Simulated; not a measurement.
# Collinear magnetic orders of GdCl3

A self-consistent run ends on one state, which hangs on the start. Several orders of GdCl3 are therefore started and their energies compared.

Calculated with an electronic-structure code; PBE with U = 3.6 eV on Gd f; plane-wave spin-polarised DFT, collinear, default PAW files, self-consistent single point.

Most raw output is cut from this account.

## 1. The starting structure

It takes space group P6_3/m (No. 176, hexagonal). Conventional cell: a = 7.363 Å, b = 7.363 Å, c = 4.105 Å, α = 90.00°, β = 90.00°, γ = 120.00°. Nearest to Gd lie 9 Cl at 2.82 to 2.91 Å. Nearest to Cl lie 3 Gd at 2.82 to 2.91 Å. Farther neighbours and most contacts between anions are not listed.

## 2. Order 1, typed as ferro ++

The density is converged from the given moments; the state reached depends on that start.

All moments start parallel, the simplest order.

Input file input.yaml:

```yaml
crystal:
  lattice:
    - [7.363, 0.0, 0.0]
    - [-3.6815, 6.3765450481, 0.0]
    - [0.0, 0.0, 4.105]
  atoms:
    - { symbol: Gd, position: [0.3333333333, 0.6666666667, 0.25], spin: 7.0 }
    - { symbol: Gd, position: [0.6666666667, 0.3333333333, 0.75], spin: 7.0 }
    - { symbol: Cl, position: [0.39, 0.3027, 0.25] }
    - { symbol: Cl, position: [0.0873, 0.39, 0.75] }
    - { symbol: Cl, position: [0.6973, 0.0873, 0.25] }
    - { symbol: Cl, position: [0.61, 0.6973, 0.75] }
    - { symbol: Cl, position: [0.9127, 0.61, 0.25] }
    - { symbol: Cl, position: [0.3027, 0.9127, 0.75] }
magnetization:
  spin_polarized: true
kpoints:
  mp_grid: { grid: [5, 5, 7] }
hamiltonian:
  xc: pbe
  hubbard: { sites: [{ species: Gd, l: f, u_eff: 3.6 }] }
scf:
  occupations: { method: fermi_dirac, width: 0.1 }
checkpoint:
  write: ground.run
  compress: false
  write_wavefunctions: false
  write_every: 100000
```

Run with:

```
$ dft run input.yaml --threads 8 --pin off --max-ram 15360MiB --backend cpu --events-out ev --progress --plain --runs-dir out
```

Run time: 5.5 s. Hardware: 8 threads of Arm Neoverse V2, shared host; peak memory 1 GiB.

Site moment by atom:

```tsv
atom	site moment (μB)
Gd1	6.97
Gd2	6.97
Cl3	-0.02
Cl4	-0.02
Cl5	-0.02
Cl6	-0.02
Cl7	-0.02
Cl8	-0.02
```

The run ends ferromagnetic, with moments up to 6.97 μB.

## 3. Order 2, typed as antiferro +−

Opposed moments come next; the k mesh has the same density, so that energies compare.

Changes to input.yaml since step 2:

```diff
@@ -7,3 +7,3 @@
     - { symbol: Gd, position: [0.3333333333, 0.6666666667, 0.25], spin: 7.0 }
-    - { symbol: Gd, position: [0.6666666667, 0.3333333333, 0.75], spin: 7.0 }
+    - { symbol: Gd, position: [0.6666666667, 0.3333333333, 0.75], spin: -7.0 }
     - { symbol: Cl, position: [0.39, 0.3027, 0.25] }
@@ -28 +28,6 @@
   write_every: 100000
+output:
+  write_density: true
+  write_potential: true
+  elf: true
+  volumetric_format: npy
```

Wall time 9.4 s (8 threads); peak memory 1 GiB; 69 s of CPU time.

Site moment by atom:

```tsv
atom	site moment (μB)
Gd1	6.97
Gd2	-6.97
Cl3	0.01
Cl4	-0.01
Cl5	0.01
Cl6	-0.01
Cl7	0.01
Cl8	-0.01
```

The run ends antiferromagnetic, with moments up to 6.97 μB, 0.266 meV an atom above the first run in free energy.

Spin density in the ab plane at fractional z = 0.250, with atoms of Gd and Cl within 0.2 Å of it.

Ten even steps from '_' (0 e/Å³) to '@' (13 e/Å³), each cell a mean:
```
__________________________________________
__________________________________________
__________________________________________
__________________________________________
________________..________________________
____________::++==..______________________
__________..**@@++________________________
__________::##**..________________________
__________..::..__________________________
__________________________________________
__________________________________________
__________________________________________
__________________________________________
__________________________________________
__________________________________________
__________________________________________
__________________________________________
__________________________________________
__________________________________________
__________________________________________
__________________________________________
```
Columns run along a (7.4 Å), rows up along b (7.4 Å). Atoms in or near the plane, at fractional coordinates: Gd at (0.33, 0.67), Cl at (0.39, 0.30), Cl at (0.70, 0.09), Cl at (0.91, 0.61).

Valence density in the ab plane at fractional z = 0.250, with atoms of Gd and Cl within 0.2 Å of it. It is the smooth field of the valence electrons, not physical close to the nuclei.

Ten steps, logarithmic in the rise over the least value, from '0' (0 e/Å³) to '9' (12 e/Å³), each cell a mean:
```
000000000113444310000
000000000112332100000
000000011222111000000
111000134431100000001
321112467641000000123
432125799741000001345
542247999631000013555
532258997420000125535
421257875210000135545
311245542111001245554
100122222222111234443
000011123443211223221
000001245554211111100
000012454554211111000
000013552553111111100
000024555532112333210
000024555321124554210
000013332111245554310
000011211012454454200
000000000013554553100
000000000013555531000
```
Columns run along a (7.4 Å), rows up along b (7.4 Å). Atoms in or near the plane, at fractional coordinates: Gd at (0.33, 0.67), Cl at (0.39, 0.30), Cl at (0.70, 0.09), Cl at (0.91, 0.61).

ELF in the ab plane at fractional z = 0.250, with atoms of Gd and Cl within 0.2 Å of it. It is the smooth field of the valence electrons, not physical close to the nuclei.

Values, 11 rows by 16 columns, each cell a mean:
```
0.03 0.01 0.01 0.01 0.01 0.02 0.03 0.18 0.60 0.82 0.82 0.72 0.48 0.17 0.02 0.01
0.44 0.27 0.08 0.02 0.03 0.14 0.26 0.24 0.16 0.23 0.22 0.10 0.02 0.02 0.17 0.40
0.83 0.69 0.25 0.11 0.48 0.74 0.80 0.71 0.24 0.03 0.02 0.01 0.05 0.41 0.77 0.86
0.87 0.74 0.21 0.55 0.77 0.44 0.75 0.62 0.12 0.02 0.02 0.06 0.48 0.84 0.77 0.72
0.83 0.40 0.19 0.70 0.81 0.76 0.53 0.16 0.09 0.06 0.03 0.28 0.76 0.78 0.52 0.71
0.34 0.06 0.07 0.26 0.30 0.26 0.43 0.63 0.63 0.36 0.08 0.35 0.76 0.83 0.80 0.69
0.02 0.02 0.02 0.08 0.42 0.78 0.82 0.81 0.83 0.58 0.12 0.17 0.35 0.36 0.24 0.10
0.01 0.01 0.05 0.46 0.83 0.75 0.43 0.72 0.79 0.37 0.10 0.21 0.30 0.29 0.17 0.04
0.01 0.02 0.27 0.76 0.89 0.85 0.80 0.70 0.32 0.23 0.60 0.78 0.81 0.80 0.60 0.15
0.01 0.05 0.37 0.69 0.75 0.67 0.43 0.14 0.27 0.73 0.75 0.53 0.79 0.88 0.67 0.16
0.00 0.02 0.08 0.14 0.12 0.06 0.03 0.15 0.65 0.85 0.72 0.70 0.87 0.75 0.36 0.04
```
Columns run along a (7.4 Å), rows up along b (7.4 Å). Atoms in or near the plane, at fractional coordinates: Gd at (0.33, 0.67), Cl at (0.39, 0.30), Cl at (0.70, 0.09), Cl at (0.91, 0.61).

## 4. Start 3: antiferro q=(0,1/2,0) +−−+

Wavevectors q are in fractions of the reciprocal vectors of the first cell as typed.

This order needs a doubled cell of 16 atoms.

Input file input.yaml:

```yaml
crystal:
  lattice:
    - [7.363, 0.0, 0.0]
    - [-7.363, 12.7530900962, 0.0]
    - [0.0, 0.0, 4.105]
  atoms:
    - { symbol: Gd, position: [0.3333333333, 0.3333333334, 0.25], spin: 7.0 }
    - { symbol: Gd, position: [0.3333333333, 0.8333333333, 0.25], spin: -7.0 }
    - { symbol: Gd, position: [0.6666666667, 0.1666666666, 0.75], spin: -7.0 }
    - { symbol: Gd, position: [0.6666666667, 0.6666666666, 0.75], spin: 7.0 }
    - { symbol: Cl, position: [0.39, 0.15135, 0.25] }
    - { symbol: Cl, position: [0.39, 0.65135, 0.25] }
    - { symbol: Cl, position: [0.0873, 0.195, 0.75] }
    - { symbol: Cl, position: [0.0873, 0.695, 0.75] }
    - { symbol: Cl, position: [0.6973, 0.04365, 0.25] }
    - { symbol: Cl, position: [0.6973, 0.54365, 0.25] }
    - { symbol: Cl, position: [0.61, 0.34865, 0.75] }
    - { symbol: Cl, position: [0.61, 0.84865, 0.75] }
    - { symbol: Cl, position: [0.9127, 0.305, 0.25] }
    - { symbol: Cl, position: [0.9127, 0.805, 0.25] }
    - { symbol: Cl, position: [0.3027, 0.45635, 0.75] }
    - { symbol: Cl, position: [0.3027, 0.95635, 0.75] }
magnetization:
  spin_polarized: true
kpoints:
  mp_grid: { grid: [5, 3, 7] }
hamiltonian:
  xc: pbe
  hubbard: { sites: [{ species: Gd, l: f, u_eff: 3.6 }] }
scf:
  occupations: { method: fermi_dirac, width: 0.1 }
checkpoint:
  write: ground.run
  compress: false
  write_wavefunctions: false
  write_every: 100000
```

It took 93 s on 8 threads; peak memory 3.4 GiB.

Site moment by atom:

```tsv
atom	site moment (μB)
Gd1	6.97
Gd2	-6.97
Gd3	-6.97
Gd4	6.97
Cl5	0.01
Cl6	-0.01
Cl7	-0.01
Cl8	0.01
Cl9	0.02
Cl10	-0.02
Cl11	-0.01
Cl12	0.01
Cl13	0.01
Cl14	-0.01
Cl15	-0.02
Cl16	0.02
```

The run ends antiferromagnetic, with moments up to 6.97 μB, 0.171 meV an atom above the first run in free energy.

## 5. Order 4, typed as antiferro q=(0,0,1/2) +−+−

The cell is doubled to 16 atoms to hold this order.

This run holds the same structure in another cell (b 14.726 → 7.363 Å, c 4.105 → 8.210 Å).

Input file input.yaml:

```yaml
crystal:
  lattice:
    - [7.363, 0.0, 0.0]
    - [-3.6815, 6.3765450481, 0.0]
    - [0.0, 0.0, 8.21]
  atoms:
    - { symbol: Gd, position: [0.3333333333, 0.6666666667, 0.125], spin: 7.0 }
    - { symbol: Gd, position: [0.3333333333, 0.6666666667, 0.625], spin: -7.0 }
    - { symbol: Gd, position: [0.6666666667, 0.3333333333, 0.375], spin: 7.0 }
    - { symbol: Gd, position: [0.6666666667, 0.3333333333, 0.875], spin: -7.0 }
    - { symbol: Cl, position: [0.39, 0.3027, 0.125] }
    - { symbol: Cl, position: [0.39, 0.3027, 0.625] }
    - { symbol: Cl, position: [0.0873, 0.39, 0.375] }
    - { symbol: Cl, position: [0.0873, 0.39, 0.875] }
    - { symbol: Cl, position: [0.6973, 0.0873, 0.125] }
    - { symbol: Cl, position: [0.6973, 0.0873, 0.625] }
    - { symbol: Cl, position: [0.61, 0.6973, 0.375] }
    - { symbol: Cl, position: [0.61, 0.6973, 0.875] }
    - { symbol: Cl, position: [0.9127, 0.61, 0.125] }
    - { symbol: Cl, position: [0.9127, 0.61, 0.625] }
    - { symbol: Cl, position: [0.3027, 0.9127, 0.375] }
    - { symbol: Cl, position: [0.3027, 0.9127, 0.875] }
magnetization:
  spin_polarized: true
kpoints:
  mp_grid: { grid: [5, 5, 4] }
hamiltonian:
  xc: pbe
  hubbard: { sites: [{ species: Gd, l: f, u_eff: 3.6 }] }
scf:
  occupations: { method: fermi_dirac, width: 0.1 }
checkpoint:
  write: ground.run
  compress: false
  write_wavefunctions: false
  write_every: 100000
```

Wall time 48 s (8 threads); peak memory 2.6 GiB; 6.1 min of CPU time.

The run ends antiferromagnetic, with moments up to 6.97 μB.

## 6. Run 5 (antiferro q=(0,1/2,0) +−+−)

The cell is doubled to 16 atoms to hold this order.

Input file input.yaml:

```yaml
crystal:
  lattice:
    - [7.363, 0.0, 0.0]
    - [-7.363, 12.7530900962, 0.0]
    - [0.0, 0.0, 4.105]
  atoms:
    - { symbol: Gd, position: [0.3333333333, 0.3333333334, 0.25], spin: 7.0 }
    - { symbol: Gd, position: [0.3333333333, 0.8333333333, 0.25], spin: -7.0 }
    - { symbol: Gd, position: [0.6666666667, 0.1666666666, 0.75], spin: 7.0 }
    - { symbol: Gd, position: [0.6666666667, 0.6666666666, 0.75], spin: -7.0 }
    - { symbol: Cl, position: [0.39, 0.15135, 0.25] }
    - { symbol: Cl, position: [0.39, 0.65135, 0.25] }
    - { symbol: Cl, position: [0.0873, 0.195, 0.75] }
    - { symbol: Cl, position: [0.0873, 0.695, 0.75] }
    - { symbol: Cl, position: [0.6973, 0.04365, 0.25] }
    - { symbol: Cl, position: [0.6973, 0.54365, 0.25] }
    - { symbol: Cl, position: [0.61, 0.34865, 0.75] }
    - { symbol: Cl, position: [0.61, 0.84865, 0.75] }
    - { symbol: Cl, position: [0.9127, 0.305, 0.25] }
    - { symbol: Cl, position: [0.9127, 0.805, 0.25] }
    - { symbol: Cl, position: [0.3027, 0.45635, 0.75] }
    - { symbol: Cl, position: [0.3027, 0.95635, 0.75] }
magnetization:
  spin_polarized: true
kpoints:
  mp_grid: { grid: [5, 3, 7] }
hamiltonian:
  xc: pbe
  hubbard: { sites: [{ species: Gd, l: f, u_eff: 3.6 }] }
scf:
  occupations: { method: fermi_dirac, width: 0.1 }
checkpoint:
  write: ground.run
  compress: false
  write_wavefunctions: false
  write_every: 100000
```

Elapsed: 99 s, on 8 threads; peak memory 3.4 GiB; 13 min of CPU time.

The run ends antiferromagnetic, with moments up to 6.97 μB, 0.0824 meV an atom above the first run in free energy.

## 7. Energies of the orders

Lowest of the starts tried; no proof of the ground state. Ranking, by row:

```tsv
typed order	final state	order kept	energy over the lowest (meV an atom)	energy (meV a magnetic atom)	largest moment (μB)	net moment (μB a cell)	atoms
ferro ++	ferromagnetic	yes	0	0	6.974	14	8
antiferro q=(0,0,1/2) +-+-	antiferromagnetic	yes	0.039	0.157	6.973	0	16
antiferro q=(0,1/2,0) +-+-	antiferromagnetic	yes	0.082	0.329	6.973	0	16
antiferro q=(0,1/2,0) +--+	antiferromagnetic	yes	0.171	0.684	6.973	0	16
antiferro +-	antiferromagnetic	yes	0.266	1.063	6.972	0	8
```

## 8. Against a Heisenberg model

Couplings from a run on the lowest state (constrained moments), the nearest shells, then any above a tenth of the largest J:

```tsv
pair	distance (Å)	mean J (meV)	range within the shell (meV)
Gd–Gd	4.11	-0.104	0
Gd–Gd	4.72	0.0895	0
Gd–Gd	7.36	-0.00101	0
Gd–Gd	7.48	0.00215	0
Gd–Gd	8.21	-1.5e-4	0
Gd–Gd	8.43	-0.00107	0
Gd–Gd	8.75	1.0e-5	0
Gd–Gd	10.50	-2.0e-5	0
```

With E = −Σ J e·e over ordered pairs, summed pair by pair out to 11.11 Å, the orders cost (meV a magnetic atom):

```tsv
typed order	self-consistent	from the couplings
ferro ++	0.0	0.0
antiferro q=(0,0,1/2) +-+-	0.2	0.1
antiferro q=(0,1/2,0) +-+-	0.3	0.3
antiferro q=(0,1/2,0) +--+	0.7	0.7
antiferro +-	1.1	1.1
```

## 9. Outcome

```json
{
 "lowest state found": "ferromagnetic (typed ferro ++)",
 "largest site moment in that state": "6.97 μB",
 "net moment a cell in that state": "14 μB",
 "next state": "antiferromagnetic, 0.157 meV a magnetic atom higher"
}
```

What this shows: Of the runs that finished, the ferromagnetic state from the start «ferro ++» lies lowest, with moments up to 6.97 μB, 0.16 meV a magnetic atom below the next, an antiferromagnetic state. The two lowest states lie so close that the mesh, the functional or spin–orbit coupling could swap them. The moments on Gd change by no more than 1 % between the orders, so they keep their size. A coupling run on the lowest state with moments reads a negative rotation (-0.085 meV a cell at q = (0.00, 0.00, 0.29) of its cell, a point of a coarse mesh), so another order, collinear or not, may lie lower; for orders in the ranking the self-consistent energies outweigh this reading. The couplings rank the orders as the self-consistent runs do; the largest miss is 0.0490 meV, on an order at 0.157 meV.

To bear in mind: The k meshes of the cells are not all equivalent, which blurs small differences. Only 5 distinct collinear end states were compared; further patterns, canted and longer-period orders are not in the ranking. The cell is a database entry; whether it is the phase that this substance takes at low temperature was not checked, so the results belong to this structure alone. The 4f shell is half filled, so it carries no orbital moment to first order.

[Logs and program files are shortened in this print: banners, set-up blocks, solver, clock and traceback lines can be left out without a mark of their own.]

[Logs are printed without paths, hosts, clocks, repeated set-up lines and the standing remarks that a program may print on its own settings, such as how far it seeks lower states.]

[Hosts, paths, dates, database ids (printed as entryN), source tags and the programs' standing remarks are cut or masked in the printed files.]

[Where a cell is said to come from a database of computed structures, the database is the Materials Project.]
